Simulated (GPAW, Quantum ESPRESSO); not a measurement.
# KTaO3 (Pm-3m): the O K absorption edge, part 5 of 5

Aim: the O K edge of KTaO3 (Pm-3m) by two routes, a Lanczos recursion (XSpectra) and a sum over empty bands (GPAW), to see which features are robust.

Quantum ESPRESSO 7.5 and GPAW 26.7.0; core-hole supercells, plane-wave PAW LDA.

So far. Step 15 (Spectrum with FCH, O atom 3 (GPAW)): Main maxima below 24 eV (height): 2.2 eV (1.63), 8.0 eV (2.62), 12.6 eV (1.28) and 20.8 eV (1.10).  Step 15 (Spectrum with FCH, O atom 3 (GPAW)): The hole costs E(hole) − E(ground) = 526.78 eV, and the lowest empty level of the hole cell on the spectrum's mesh lies at 6.86 eV, which puts the zero at 533.64 eV. With the free-atom term of -8.83 eV for this edge, the photon energy is 524.81 eV.

**16. Excitation energy, O atom 3 (GPAW)**

Level of this step: plane-wave PAW DFT, LDA, self-consistent field (GPAW).

With the excited electron kept in the cell the system stays neutral, and the energy difference is an excitation energy by itself. In a small cell that electron takes up a good share of the lowest empty band, or all of one, which shifts the value from the true onset.

Changed against the first core-hole run: core hole to XCH, with the smearing that suits a partly filled band.

File scf.py:

```python
import numpy as np
from ase import Atoms
from ase.parallel import parprint, paropen
from gpaw import GPAW, PW, FermiDirac, Mixer, MixerDif, setup_paths
from gpaw.test import gen
setup_paths.insert(0, '.')
gen('O', name='fch1s', xcname='LDA', corehole=(1, 0, 1), write_xml=True)
from gpaw.mpi import world
world.barrier()

atoms = Atoms('Ta2K2O6',
    cell=[[3.9883, 0, 3.9883],
     [0, 3.9883, 3.9883],
     [-3.9883, 0, 3.9883]],
    scaled_positions=[[0, 0, 0],
     [0.5, 0, 0.5],
     [0.25, 0.5, 0.75],
     [0.75, 0.5, 0.25],
     [0.25, 0, 0.25],
     [0.75, 0, 0.75],
     [0.75, 0.5, 0.75],
     [0.25, 0.5, 0.25],
     [0.25, 0, 0.75],
     [0.75, 0, 0.25]],
    pbc=True)
atoms.calc = calc = GPAW(legacy_gpaw=True, mode=PW(500, force_complex_dtype=True), xc='LDA', setups={4: 'fch1s'},
    kpts={'size': (5, 5, 5), 'gamma': True}, occupations=FermiDirac(0.04),
    charge=-1, mixer=Mixer(0.1, 5, 50), maxiter=150,
    convergence={'density': 0.0001, 'eigenstates': 1e-6}, txt='scf.txt')
energy = atoms.get_potential_energy() + calc.get_reference_energy()
ef = calc.get_fermi_level()
out = dict(energy=energy, fermi=ef, forces=atoms.get_forces().tolist())
parprint(f'all-electron energy {energy:.4f} eV, Fermi level {ef:.4f} eV')
ev = np.array([[calc.get_eigenvalues(k, s) for k in range(len(calc.get_ibz_k_points()))] for s in range(calc.get_number_of_spins())])
out['homo'], out['lumo'], out['counts'] = ev[ev < ef].max(), ev[ev > ef].min(), sorted(set((ev < ef).sum((0, 2)).tolist()))
out['filled'] = (ev[:, 0] < ef).sum(1).tolist()
import json
with paropen('out.json', 'w') as f:
    json.dump(out, f)
```

Run with:

```console
$ OMP_NUM_THREADS=1 mpirun -n 4 gpaw python scf.py
```

Numbers of over 12 decimals in the logs are rounded to 6 here.

Output:

```text
Input parameters:
  charge: -1
  convergence: {density: 0.0001,
                eigenstates: 1e-06}
  kpts: {gamma: True,
         size: (5, 5, 5)}
  maxiter: 150
  mixer: {backend: pulay,
          beta: 0.1,
          method: separate,
          nmaxold: 5,
          weight: 50}
  mode: {ecut: 500.0,
         force_complex_dtype: True,
         name: pw}
  occupations: {fixmagmom: False,
[...]
2s(2) :    -1.594915     1.065643
*s    :    -0.594915
2p(4) :    -1.067100     0.787205
*p    :    -0.067100
*d    :     0.000000
--------------------------------

Diagonalizing with gridspacing h=0.050

state   all-electron     PAW
-------------------------------
2s:      -1.594915    -1.596334
2p:      -1.067100    -1.073375
*d:                   -0.060686
*f:                   -0.013559
-------------------------------
all-electron energy -892244.7970 eV, Fermi level 8.1706 eV
[key lines of the parts left out:]
Converged after 16 iterations.
Dipole moment: (-0.000000, 0.000000, -0.554438) |e|*Ang
Free energy:   -102.042257
Fermi level: 8.17056
```

The total-energy difference is 534.41 eV. With the free-atom term of -8.83 eV for this edge, the photon energy is 525.58 eV.

**17. The two programs side by side**

The line shapes differ (Lorentzian half width 0.4 eV up to 4 eV, rising linearly to 1.75 eV at 25 eV (not a setting of the program: the run's 0.4 eV curve was folded afterwards with a further Lorentzian above 4 eV), against Gaussian full width 0.9 eV up to 4 eV, rising linearly to 3.5 eV at 25 eV), so both get a further Gaussian of 1.5 eV full width before they are compared; the Lorentzian tails remain.

```tsv
E (eV)	XSpectra	GPAW
-2.00	0.07	0.00
-1.25	0.09	0.00
-0.50	0.15	0.03
0.25	0.31	0.18
1.00	0.63	0.56
1.75	1.01	1.07
2.50	1.13	1.20
3.25	0.94	0.87
4.00	0.74	0.54
4.75	0.75	0.50
5.50	1.00	0.81
6.25	1.38	1.32
7.00	1.80	1.94
7.75	2.05	2.36
8.50	1.98	2.29
9.25	1.64	1.78
10.00	1.28	1.23
10.75	1.10	1.01
11.50	1.09	1.09
12.25	1.10	1.20
13.00	1.04	1.19
13.75	0.91	1.02
14.50	0.75	0.76
15.25	0.60	0.52
16.00	0.51	0.37
16.75	0.49	0.34
17.50	0.53	0.41
18.25	0.60	0.56
19.00	0.69	0.75
19.75	0.77	0.93
20.50	0.81	1.03
21.25	0.78	1.01
22.00	0.69	0.87
22.75	0.59	0.68
23.50	0.51	0.50
24.25	0.45	0.38
25.00	0.43	0.32
25.75	0.44	0.33
26.50	0.48	0.40
27.25	0.54	0.51
28.00	0.61	0.65
28.75	0.68	0.79
29.50	0.74	0.91
30.25	0.79	1.01
31.00	0.82	1.08
31.75	0.85	1.14
```

```tsv
	XSpectra	GPAW
k mesh of the spectrum	6×6×6	6×6×6
cutoff (eV)	680	500
highest intensity below 16 eV after the common broadening, eV (height)	8.0 (2.06)	8.0 (2.40)
zero, corrected photon energy (eV)	524.7	524.8
core time, hole field and spectrum	13 min	–
```

**18. What the core hole does**

XSpectra's curves. Both curves are counted from their own zero, so only the shift of weight within the empty states shows.

```tsv
E (eV)	no hole	FCH
-2.0	0.04	0.05
-1.0	0.07	0.07
0.0	0.14	0.16
1.0	0.51	0.52
2.0	0.93	1.36
3.0	1.55	0.98
4.0	0.82	0.57
5.0	0.36	0.64
6.0	0.67	1.09
7.0	1.29	1.93
8.0	1.71	2.45
9.0	2.26	2.10
10.0	1.49	1.06
11.0	1.00	1.02
12.0	1.13	1.16
13.0	1.72	1.34
14.0	1.50	0.98
15.0	0.78	0.53
16.0	0.41	0.34
17.0	0.38	0.33
18.0	0.41	0.48
19.0	0.65	0.74
20.0	0.84	0.91
21.0	1.13	1.38
22.0	0.89	0.72
23.0	0.55	0.48
24.0	0.33	0.37
25.0	0.21	0.24
26.0	0.28	0.28
27.0	0.33	0.40
28.0	0.59	0.73
29.0	0.60	0.78
30.0	0.63	0.98
31.0	0.57	0.88
32.0	0.83	1.09
```

With each curve scaled to its own mean, the area from −2 to 6 eV with the hole is 4.8 against 4.7, and the centre of weight from −1 to 20 eV moves by -0.3 eV (first and strongest maxima below 20 eV: 2.6 eV (1.59), 9.2 eV (2.37) and 13.1 eV (1.79) without the hole, 2.1 eV (1.44), 8.0 eV (2.46) and 12.8 eV (1.42) with it); the shape changes all the same, by 30 % r.m.s.

**19. Against the measurement**

Features are paired by their description (first, strongest, rising edge, steepest rise) or, failing that, by nearness after a common offset; their character isn't checked.

XSpectra LDA (Lorentzian half width 0.4 eV up to 4 eV, rising linearly to 1.75 eV at 25 eV (not a setting of the program: the run's 0.4 eV curve was folded afterwards with a further Lorentzian above 4 eV)):

| measured feature | measured (eV) | computed feature | computed (eV) | difference (eV) |
| --- | --- | --- | --- | --- |
| O K-edge first peak, transition to Ta 5d t2g states hybridised with O 2p | 531.3 | first maximum | 526.7 | -4.6 |

GPAW LDA (Gaussian full width 0.9 eV up to 4 eV, rising linearly to 3.5 eV at 25 eV):

| measured feature | measured (eV) | computed feature | computed (eV) | difference (eV) |
| --- | --- | --- | --- | --- |
| O K-edge first peak, transition to Ta 5d t2g states hybridised with O 2p | 531.3 | first maximum | 527.0 | -4.3 |

**20. Outcome**

```json
{
  "absorber and edge": "O K, atom 3 of the ground-state input (counted from 1)",
  "surroundings": "2 Ta at 1.99 Å (linear, site symmetry 4/mmm)",
  "highest intensity below 16 eV (XSpectra, narrow line)": "8.0 eV above the zero, height 2.46",
  "photon energy of the zero, with the added terms": "524.7 eV (raw 533.5 eV; LDA puts this hole about 4 eV below PBE, itself good to a few eV)"
}
```

**Reading.** XSpectra LDA lies 4.6 eV below the measured energy, of which about 4 eV is this functional's underpricing of the hole against PBE in the free atom. GPAW LDA lies 4.3 eV below the measured energy, of which about 4 eV is this functional's underpricing of the hole against PBE in the free atom. Energy scales of different experiments differ by up to about 1 eV. The two programs agree on the overall shape: 13 % r.m.s. remains over the first 14 eV after a relative shift of 0.0 eV, and their photon-energy zeros differ by 0.2 eV. What differs may come from the PAW partial waves, meshes, cutoffs and line shapes. In XSpectra the O K edge of atom 3, with 2 Ta at 1.99 Å (linear, site symmetry 4/mmm), has its highest intensity of the first 16 eV at 8.0 eV above the zero, near 533 eV in photon energy (LDA puts this hole about 4 eV below PBE, itself good to a few eV), 2.5 times the mean level of the first 20 eV (Lorentzian half width 0.4 eV). In XSpectra: With each curve scaled to its own mean, the area from −2 to 6 eV with the hole is 4.8 against 4.7, and the centre of weight from −1 to 20 eV moves by -0.3 eV (first and strongest maxima below 20 eV: 2.6 eV (1.59), 9.2 eV (2.37) and 13.1 eV (1.79) without the hole, 2.1 eV (1.44), 8.0 eV (2.46) and 12.8 eV (1.42) with it); the shape changes all the same, by 30 % r.m.s. In GPAW: With each curve scaled to its own mean, the area from −2 to 6 eV with the hole is 4.3 against 4.5, and the centre of weight from −1 to 20 eV moves by -0.3 eV (first and strongest maxima below 20 eV: 2.7 eV (1.95), 9.1 eV (2.15) and 13.4 eV (1.56) without the hole, 2.2 eV (1.63), 8.0 eV (2.62) and 12.6 eV (1.28) with it); the shape changes all the same, by 34 % r.m.s. In XSpectra the neutral-cell energy lies +0.8 eV from the charged-cell zero, a gap made of the charged-cell error and of where the added electron settles. In GPAW the neutral-cell energy lies +0.8 eV from the charged-cell zero, a gap made of the charged-cell error and of where the added electron settles. The holes are only 5.6 Å apart, so the shape is probably not converged with cell size; no larger cell was run here. Lifetime broadening is put in by hand, and intensities beyond about 20 eV depend on it and on the partial waves; weight that the partial waves miss at high energy is lost. The structure is a published determination, not relaxed.

[Banner, clock and machine lines of the logs are left out without a mark of their own.]

[Logs are printed without paths, hosts, clocks, repeated set-up lines and the standing remarks that a program may print on its own settings, such as how far it seeks lower states.]

[Hosts, paths, dates, database ids (printed as entryN), source tags and the programs' standing remarks are cut or masked in the printed files.]

[Lists of maxima count a maximum above −3 eV only where it reaches 4 % of the highest in the window and stands out from its surroundings by 2 % of it (1.5 % where it reaches 55 %); shoulders and weaker maxima are passed over, and of the rest the first, up to two pre-edge ones and the few strongest are named.]
